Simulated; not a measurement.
**WS2 (Tungstenite): convergence and level of theory in optics**

Aim: to see which settings the spectrum of WS2 (Tungstenite) depends on, and what each costs. The cell comes from an older database entry, whose edges can differ from later determinations, mostly by under a per cent.

Calculated with an electronic-structure code; DFT, PBE, plane-wave PAW, default files, scalar-relativistic, independent-particle optical response without local fields.

The database entry behind the starting cell differs from later determinations by our own check (an axis about 1.4 % long against later determinations), so it need not match the best structure at ambient conditions.

In doubt: masses and optical values from hybrid runs of this build are listed as unsure, which bears on optical spectra.

## (1) The starting structure

The structure is hexagonal, space group P6_3/mmc (No. 194). Conventional cell: a = 3.180 Å, b = 3.180 Å, c = 12.500 Å, α = 90.00°, β = 90.00°, γ = 120.00°. Nearest to W lie 6 S at 2.41 Å. Nearest to S lie 3 W at 2.41 Å. Farther neighbours and most contacts between anions are not listed.

## (2) Spectrum

The spectrum is a sum over vertical transitions between filled and empty bands at the fixed density, so many empty bands are needed.

input.yaml

```yaml
crystal:
  lattice:
    - [3.18, 0.0, 0.0]
    - [-1.59, 2.753960784, 0.0]
    - [0.0, 0.0, 12.5]
  atoms:
    - { symbol: W, position: [0.6666666667, 0.3333333333, 0.75] }
    - { symbol: W, position: [0.3333333333, 0.6666666667, 0.25] }
    - { symbol: S, position: [0.6666666667, 0.3333333333, 0.375] }
    - { symbol: S, position: [0.3333333333, 0.6666666667, 0.875] }
    - { symbol: S, position: [0.6666666667, 0.3333333333, 0.125] }
    - { symbol: S, position: [0.3333333333, 0.6666666667, 0.625] }
kpoints:
  mp_grid: { grid: [8, 8, 2] }
scf:
  occupations: { method: fixed }
hamiltonian:
  xc: pbe
  pseudopotentials: { kind: paw }
output:
  optics:
    e_range: [0, 20]
    de: 0.05
    sigma: 0.1
    nscf_kmesh: { grid: [9, 9, 2] }
    bands: { spectra_wanted_up_to: 20 }
```

On the command line:

```bash
dft run input.yaml --threads 4 --pin off --max-ram 8192MiB --backend cpu --events-out ev --progress --plain --runs-dir out
```

Numbers of over 12 decimals in the logs are rounded to 6 here.

Log:

```text
[...]
Crystal: 6 atoms, lattice volume = 109.470 Å³
Basis set: ecut = 420 eV, 2129 PW (Γ)
Bands: 32, of which v1, the nominal top of the filled ones, is band 26 counted from 1 (25 counted from 0)
[...]
Space group: P63/mmc (ITA 194), of the structure as read, at distance tolerance 4.8e-5 Å
k-points: 20 of 128
[...]
preconditioner: auto → Resta (q_TF=auto, 2.410 Å⁻¹)  ε∞=7.5  [insulator: Δε(μ)=1.181 eV  Ē_g=8.379 eV  n_scr=26 (ndim 8)  ℏωp=21.3 eV  f_vac=0.025  ε∞_Penn≈7.5]
[...]
SCF 1 converged in 9 iterations: F = -24382.799854 eV  dr2 = 1.34e-12
[...]
SCF converged after 9 iterations
Free energy (F): -24382.799854 eV
[...]
Fermi energy:    11.265547 eV
[...]
(head of the table of spectra)
# eps_inf(xx yy zz) = 14.432562 14.432562 8.834802
# eps_inf_bands = all
# eps_inf_summed_bands(xx yy zz) = 14.393659 14.393659 8.800562
# eps_inf_completed(xx yy zz) = 14.432562 14.432562 8.834802
# k_sum = mesh_cells
# eps2_relative_error = 0.0006
# eps_inf_relative_error = 0.0038
# f_sum_n_eff(xx yy zz) = 43.332157 43.332157 43.782645 of n_electrons = 52.000000
# f_sum_n_eff_momentum_only(xx yy zz) = 45.120255 45.120255 45.395779
# n_bands = 76
# n_bands_set_by = photon_energy
# valid_up_to_ev = 24.601337
# evaluated_top_ev = 101.450000
# all_electron_strengths = true
# band_completion = completed
# lanczos_steps = 10
# wanted_up_to_ev = 20.000000
# change_inside_cells = 0.0026 (estimated)
```

The job ended after 71 s (4 threads of Arm Neoverse V1, shared host; peak memory 1.2 GiB; 4.6 min of CPU time).

This step gave:

| Property | Result |
| --- | --- |
| electronic dielectric constant ε∞, mean over x, y and z (by symmetry where fewer were run) | 12.57 |
| absorption onset, first axis (α over 10⁴ cm⁻¹, or the direct gap if that lies higher) | 1.739 eV |
| main peak of Im epsilon, first axis | 2.733 eV |
| photocurrent from vertical transitions in a film 500 nm thick on a perfect mirror (two passes), AM1.5G, no front reflection, all carriers collected | 21.35 mA/cm² |
| least direct gap on the mesh | 1.739 eV |
| bands summed | 76 |
| spectra valid up to | 24.60 eV |
| program's estimate of the k-sum error in Im epsilon | 0.06 % |
| electrons in the f-sum | 43.33 |

The Im ε has structure finer than the step of the table below, so its rows give means over 1 eV, whole bins alone (the curve runs from 0 to 20 eV). Peaks (eV: height): E ∥ x or y 2.8: 23.4, 4.6: 16.6; E ∥ z 6.1: 21.1, 8.8: 12.6.

Table of Im ε by photon energy; means over each step:

| photon energy (eV) | E ∥ x or y | E ∥ z |
| --- | --- | --- |
| 1 | 0 | 0 |
| 2 | 5.49 | 0.0418 |
| 3 | 19.9 | 3.50 |
| 4 | 13.3 | 4.38 |
| 5 | 13.4 | 9.76 |
| 6 | 10.1 | 16.4 |
| 7 | 7.25 | 7.48 |
| 8 | 4.72 | 7.69 |
| 9 | 4.10 | 11.0 |
| 10 | 4.35 | 7.41 |
| 11 | 4.47 | 4.42 |
| 12 | 3.38 | 2.87 |
| 13 | 2.71 | 1.82 |
| 14 | 2.21 | 2.26 |
| 15 | 1.48 | 1.61 |
| 16 | 1.24 | 0.907 |
| 17 | 0.803 | 0.546 |
| 18 | 0.590 | 0.418 |
| 19 | 0.384 | 0.361 |

## (3) Base functional on a coarse mesh, 7×7×2

A hybrid is affordable only on a coarse mesh and without interpolation, so the base functional is run as a yardstick in that way too.

input.yaml, the sections that differ from step 2:

```yaml
kpoints:
  mp_grid: { grid: [5, 5, 2] }
scf:
  occupations: { method: fixed }
  n_extra_bands: 20
output:
  optics:
    e_range: [0, 12]
    de: 0.05
    sigma: 0.2
    nscf_kmesh: { grid: [7, 7, 2] }
    kdotp_interpolation: "off"
    bands: scf
# crystal, hamiltonian: as in step 2
```

Log:

```text
[...]
Crystal: 6 atoms, lattice volume = 109.470 Å³
Basis set: ecut = 420 eV, 2129 PW (Γ)
Bands: 46, of which v1, the nominal top of the filled ones, is band 26 counted from 1 (25 counted from 0)
[...]
k-points: 10 of 50
[...]
SCF 1 converged in 9 iterations: F = -24382.801329 eV  dr2 = 1.72e-12
[...]
SCF converged after 9 iterations
Free energy (F): -24382.801329 eV
[...]
Fermi energy:    11.264938 eV
[...]
(head of the table of spectra)
# eps_inf(xx yy zz) = 13.848583 13.848583 8.635279
# eps_inf_bands = summed_by_request
# eps_inf_summed_bands(xx yy zz) = 13.848583 13.848583 8.635279
# k_sum = mesh_points (output.optics.kdotp_interpolation: off)
# eps_inf_relative_error = 0.0278
# f_sum_n_eff(xx yy zz) = 37.327843 37.327843 37.655229 of n_electrons = 52.000000
# f_sum_n_eff_momentum_only(xx yy zz) = 37.933566 37.933566 38.352968
# n_bands = 46
# valid_up_to_ev = 10.797387
# evaluated_top_ev = 87.600000
# all_electron_strengths = true
```

The job ended after 3 s (4 threads; peak memory 0.39 GiB; 9.6 s of CPU time).

This step gave:

| Item | Value |
| --- | --- |
| electronic dielectric constant ε∞, mean over x, y and z (by symmetry where fewer were run) | 12.11 |
| least direct gap on the mesh | 2.246 eV |
| bands summed | 46 |
| spectra valid up to | 10.80 eV |
| electrons in the f-sum | 37.33 |

The sum runs over mesh points 0.33 Å⁻¹ apart with no interpolation, so peaks are partly noise of the mesh and static values carry its error.

The runs together, line E ∥ x or y. The Im ε, E ∥ x or y by photon energy; read off at these points:

| photon energy (eV) | base run | base functional on a coarse mesh, 7×7×2 |
| --- | --- | --- |
| 1.50 | 5.3e-4 | 0 |
| 2.00 | 6.93 | 0.287 |
| 2.50 | 14.1 | 21.6 |
| 2.75 | 23.4 | 20.9 |
| 3.00 | 20.4 | 21.1 |
| 3.50 | 17.1 | 13.8 |
| 4.00 | 9.41 | 13.2 |
| 4.50 | 15.5 | 15.7 |
| 4.60 | 16.6 | 13.4 |
| 5.00 | 13.3 | 12.0 |
| 5.50 | 10.5 | 14.9 |
| 6.00 | 10.8 | 10.3 |
| 6.50 | 8.94 | 9.86 |
| 7.00 | 6.91 | 7.01 |
| 7.50 | 5.89 | 5.69 |
| 8.00 | 4.07 | 4.8 |
| 8.50 | 4.80 | 3.77 |
| 9.00 | 3.81 | 5.1 |
| 9.50 | 4.56 | 2.85 |
| 10.00 | 4.38 | 5.25 |
| 10.50 | 3.78 | 3.84 |
| 11.00 | 4.19 | - |
| 11.50 | 4.53 | - |
| 12.00 | 2.99 | - |
| 12.50 | 2.97 | - |
| 13.00 | 2.70 | - |
| 13.50 | 2.26 | - |
| 14.00 | 2.36 | - |
| 14.50 | 1.89 | - |
| 15.00 | 1.41 | - |
| 15.50 | 1.38 | - |
| 16.00 | 1.43 | - |
| 16.50 | 0.957 | - |
| 17.00 | 0.776 | - |
| 17.50 | 0.730 | - |
| 18.00 | 0.586 | - |
| 18.50 | 0.506 | - |
| 19.00 | 0.366 | - |
| 19.50 | 0.312 | - |
| 20.00 | 0.253 | - |

ε∞ goes from 12.6 to 12.1 and the least direct gap goes from 1.74 to 2.25 eV, in 4.2 % of the base run's time. The lines are 0.2 eV wide here and 0.1 eV there, which moves peaks by itself. This run lacks the estimate for the higher bands; the summed bands alone gave 12.5 in the other.

## (4) Hybrid HSE06

With a share of exact exchange the empty bands move up; the electron-hole attraction is still left out at this level.

This step: DFT, HSE06, plane-wave PAW, default files, scalar-relativistic, independent-particle optical response without local fields.

Edit input.yaml of step 3 so:

```diff
@@ -18,3 +18,3 @@
 hamiltonian:
-  xc: pbe
+  xc: hse06
   pseudopotentials: { kind: paw }
@@ -26,3 +26,2 @@
     nscf_kmesh: { grid: [7, 7, 2] }
-    kdotp_interpolation: "off"
     bands: scf
```

Log:

```text
[...]
Crystal: 6 atoms, lattice volume = 109.470 Å³
Basis set: ecut = 420 eV, 2129 PW (Γ)
Bands: 46, of which v1, the nominal top of the filled ones, is band 26 counted from 1 (25 counted from 0)
[...]
k-points: 10 of 50
[...]
SCF 3 converged in 8 iterations: F = -24386.876855 eV  dr2 = 2.18e-12
[...]
SCF 4 converged in 3 iterations: F = -24386.876855 eV  dr2 = 2.53e-12
[...]
Free energy (F): -24386.876855 eV
[...]
Fermi energy:    10.937480 eV
[...]
(head of the table of spectra)
# eps_inf(xx yy zz) = 11.089736 11.089736 7.111620
# eps_inf_bands = summed_by_request
# eps_inf_summed_bands(xx yy zz) = 11.089736 11.089736 7.111620
# k_sum = mesh_points (a hybrid's exchange is known at the k-points alone)
# f_sum_n_eff(xx yy zz) = 41.947019 41.947019 42.149741 of n_electrons = 52.000000
# f_sum_n_eff_momentum_only(xx yy zz) = 33.617234 33.617234 34.042827
# n_bands = 46
# valid_up_to_ev = 8.859661
# loss_band_truncation_warned_of = loss_summed_bands_xx loss_summed_bands_yy
# evaluated_top_ev = 92.750000
# all_electron_strengths = true
```

The job ended after 15 min (4 threads; peak memory 1.6 GiB; 54 min of CPU time).

Read-outs, printed or worked out from the files:

* electronic dielectric constant ε∞, mean over x, y and z (by symmetry where fewer were run): 9.764
* least direct gap on the mesh: 2.880 eV
* spectra valid up to: 8.860 eV
* electrons in the f-sum: 41.95

The sum runs over mesh points 0.33 Å⁻¹ apart with no interpolation, so peaks are partly noise of the mesh and static values carry its error.

The runs together, line E ∥ x or y. Im ε, E ∥ x or y against photon energy; read off at these points:

| photon energy (eV) | yardstick | hybrid HSE06 |
| --- | --- | --- |
| 1.50 | 0 | 0 |
| 2.00 | 0.287 | 0 |
| 2.50 | 21.6 | 0.0966 |
| 3.00 | 21.1 | 16.8 |
| 3.50 | 13.8 | 17.4 |
| 3.65 | 16.0 | 18.6 |
| 3.85 | 14.5 | 19.5 |
| 4.00 | 13.2 | 15.4 |
| 4.40 | 16.5 | 11.5 |
| 4.50 | 15.7 | 10.7 |
| 5.00 | 12.0 | 9.18 |
| 5.50 | 14.9 | 13.5 |
| 6.00 | 10.3 | 10.9 |
| 6.10 | 11.1 | 9.31 |
| 6.50 | 9.86 | 10.8 |
| 7.00 | 7.01 | 7.30 |
| 7.50 | 5.69 | 8.81 |
| 8.00 | 4.8 | 5.42 |
| 8.50 | 3.77 | 6.08 |
| 9.00 | 5.1 | - |
| 9.50 | 2.85 | - |
| 10.00 | 5.25 | - |
| 10.50 | 3.84 | - |

Against “base functional on a coarse mesh, 7×7×2”: ε∞ goes from 12.1 to 9.76 and the least direct gap goes from 2.25 to 2.88 eV, at 293 times that run's time.

## (5) Functional LDA

The cell stays as it is, so only the potential changes with the functional.

This step: DFT, LDA, plane-wave PAW, default files, scalar-relativistic, independent-particle optical response without local fields.

Edit input.yaml of step 4 so:

```diff
@@ -13,8 +13,7 @@
 kpoints:
-  mp_grid: { grid: [5, 5, 2] }
+  mp_grid: { grid: [8, 8, 2] }
 scf:
   occupations: { method: fixed }
-  n_extra_bands: 20
 hamiltonian:
-  xc: hse06
+  xc: lda
   pseudopotentials: { kind: paw }
@@ -22,6 +21,6 @@
   optics:
-    e_range: [0, 12]
+    e_range: [0, 20]
     de: 0.05
-    sigma: 0.2
-    nscf_kmesh: { grid: [7, 7, 2] }
-    bands: scf
+    sigma: 0.1
+    nscf_kmesh: { grid: [9, 9, 2] }
+    bands: { spectra_wanted_up_to: 20 }
```

Log:

```text
[...]
Crystal: 6 atoms, lattice volume = 109.470 Å³
Basis set: ecut = 420 eV, 2129 PW (Γ)
Bands: 32, of which v1, the nominal top of the filled ones, is band 26 counted from 1 (25 counted from 0)
[...]
k-points: 20 of 128
[...]
SCF 1 converged in 9 iterations: F = -23743.295787 eV  dr2 = 8.86e-12
[...]
SCF converged after 9 iterations
Free energy (F): -23743.295787 eV
[...]
Fermi energy:    10.994011 eV
[...]
(head of the table of spectra)
# eps_inf(xx yy zz) = 14.799678 14.799678 9.162376
# eps_inf_bands = all
# eps_inf_summed_bands(xx yy zz) = 14.759837 14.759837 9.127329
# eps_inf_completed(xx yy zz) = 14.799678 14.799678 9.162376
# k_sum = mesh_cells
# eps2_relative_error = 0.0006
# eps_inf_relative_error = 0.0038
# f_sum_n_eff(xx yy zz) = 43.223974 43.223974 43.683785 of n_electrons = 52.000000
# f_sum_n_eff_momentum_only(xx yy zz) = 45.233591 45.233591 45.516368
# n_bands = 76
# n_bands_set_by = photon_energy
# valid_up_to_ev = 24.390392
# evaluated_top_ev = 101.200000
# all_electron_strengths = true
# band_completion = completed
# lanczos_steps = 11
# wanted_up_to_ev = 20.000000
# change_inside_cells = 0.0028 (estimated)
```

It took 72 s on 4 threads; peak memory 1.2 GiB; 4.7 min of CPU time.

Numbers from this step:

```
electronic dielectric constant ε∞, mean over x, y and z (by symmetry where fewer were run)                                                          : 12.92
absorption onset, first axis (α over 10⁴ cm⁻¹, or the direct gap if that lies higher)                                                               : 1.716 eV
main peak of Im epsilon, first axis                                                                                                                 : 2.691 eV
photocurrent from vertical transitions in a film 500 nm thick on a perfect mirror (two passes), AM1.5G, no front reflection, all carriers collected : 21.99 mA/cm²
least direct gap on the mesh                                                                                                                        : 1.716 eV
bands summed                                                                                                                                        : 76
spectra valid up to                                                                                                                                 : 24.39 eV
electrons in the f-sum                                                                                                                              : 43.22
```

The runs together, line E ∥ x or y. Im ε, E ∥ x or y against photon energy; read off at these points:

| photon energy (eV) | base run | functional LDA |
| --- | --- | --- |
| 1.50 | 5.3e-4 | 0.00172 |
| 2.00 | 6.93 | 6.95 |
| 2.50 | 14.1 | 16.6 |
| 2.70 | 23.3 | 23.8 |
| 2.75 | 23.4 | 23.3 |
| 3.00 | 20.4 | 20.3 |
| 3.50 | 17.1 | 17.8 |
| 4.00 | 9.41 | 11.1 |
| 4.50 | 15.5 | 16.2 |
| 4.60 | 16.6 | 17.1 |
| 5.00 | 13.3 | 13.1 |
| 5.50 | 10.5 | 10.6 |
| 6.00 | 10.8 | 11.0 |
| 6.50 | 8.94 | 8.58 |
| 7.00 | 6.91 | 6.61 |
| 7.50 | 5.89 | 5.59 |
| 8.00 | 4.07 | 3.93 |
| 8.50 | 4.80 | 4.78 |
| 9.00 | 3.81 | 3.89 |
| 9.50 | 4.56 | 4.92 |
| 10.00 | 4.38 | 4.22 |
| 10.50 | 3.78 | 4.05 |
| 11.00 | 4.19 | 4.61 |
| 11.50 | 4.53 | 4.18 |
| 12.00 | 2.99 | 2.92 |
| 12.50 | 2.97 | 2.69 |
| 13.00 | 2.70 | 2.73 |
| 13.50 | 2.26 | 2.08 |
| 14.00 | 2.36 | 2.27 |
| 14.50 | 1.89 | 1.71 |
| 15.00 | 1.41 | 1.38 |
| 15.50 | 1.38 | 1.29 |
| 16.00 | 1.43 | 1.24 |
| 16.50 | 0.957 | 0.895 |
| 17.00 | 0.776 | 0.746 |
| 17.50 | 0.730 | 0.697 |
| 18.00 | 0.586 | 0.574 |
| 18.50 | 0.506 | 0.495 |
| 19.00 | 0.366 | 0.365 |
| 19.50 | 0.312 | 0.303 |
| 20.00 | 0.253 | 0.247 |

ε∞ goes from 12.6 to 12.9, the least direct gap goes from 1.74 to 1.72 eV, the onset goes from 1.74 to 1.72 eV and the main peak goes from 2.73 to 2.69 eV, at about the same cost.

## (6) Functional r2SCAN

r2SCAN is a meta-GGA; through the kinetic-energy density it tends to open gaps somewhat over a GGA.

This step: DFT, r2SCAN, plane-wave PAW, default files, scalar-relativistic, independent-particle optical response without local fields.

Edit input.yaml of step 5 so:

```diff
@@ -17,3 +17,3 @@
 hamiltonian:
-  xc: lda
+  xc: r2scan
   pseudopotentials: { kind: paw }
```

Log:

```text
[...]
Crystal: 6 atoms, lattice volume = 109.470 Å³
Basis set: ecut = 500 eV, 2775 PW (Γ), exchange–correlation on 96×96×384 points (64 copies of the dense FFT grid, shifted against one another)
Bands: 32, of which v1, the nominal top of the filled ones, is band 26 counted from 1 (25 counted from 0)
[...]
k-points: 20 of 128
[...]
SCF 1 converged in 9 iterations: F = -24423.285471 eV  dr2 = 9.83e-12
[...]
SCF converged after 9 iterations
Free energy (F): -24423.285471 eV
[...]
Fermi energy:    11.139049 eV
[...]
(head of the table of spectra)
# eps_inf(xx yy zz) = 13.375352 13.375352 8.202685
# eps_inf_bands = all
# eps_inf_summed_bands(xx yy zz) = 13.338537 13.338537 8.170054
# eps_inf_completed(xx yy zz) = 13.375352 13.375352 8.202685
# k_sum = mesh_cells
# eps2_relative_error = 0.0007
# eps_inf_relative_error = 0.0038
# f_sum_n_eff(xx yy zz) = 45.283945 45.283945 45.754240 of n_electrons = 52.000000
# f_sum_n_eff_momentum_only(xx yy zz) = 42.952892 42.952892 43.216971
# n_bands = 76
# n_bands_set_by = photon_energy
# valid_up_to_ev = 25.813387
# evaluated_top_ev = 104.700000
# all_electron_strengths = true
# band_completion = completed
# lanczos_steps = 10
# wanted_up_to_ev = 20.000000
# change_inside_cells = 0.0020 (estimated)
```

Elapsed: 96 s, on 4 threads; peak memory 1.5 GiB; 6.2 min of CPU time.

Numbers from this step:

```
electronic dielectric constant ε∞, mean over x, y and z (by symmetry where fewer were run)                                                          : 11.65
absorption onset, first axis (α over 10⁴ cm⁻¹, or the direct gap if that lies higher)                                                               : 1.862 eV
main peak of Im epsilon, first axis                                                                                                                 : 2.910 eV
photocurrent from vertical transitions in a film 500 nm thick on a perfect mirror (two passes), AM1.5G, no front reflection, all carriers collected : 17.91 mA/cm²
least direct gap on the mesh                                                                                                                        : 1.862 eV
spectra valid up to                                                                                                                                 : 25.81 eV
program's estimate of the k-sum error in Im epsilon                                                                                                 : 0.07 %
electrons in the f-sum                                                                                                                              : 45.28
```

[end of part 1 of 2]

[Logs are printed without paths, hosts, clocks, repeated set-up lines and the standing remarks that a program may print on its own settings, such as how far it seeks lower states.]

[Hosts, paths, dates, database ids (printed as entryN), source tags and the programs' standing remarks are cut or masked in the printed files.]
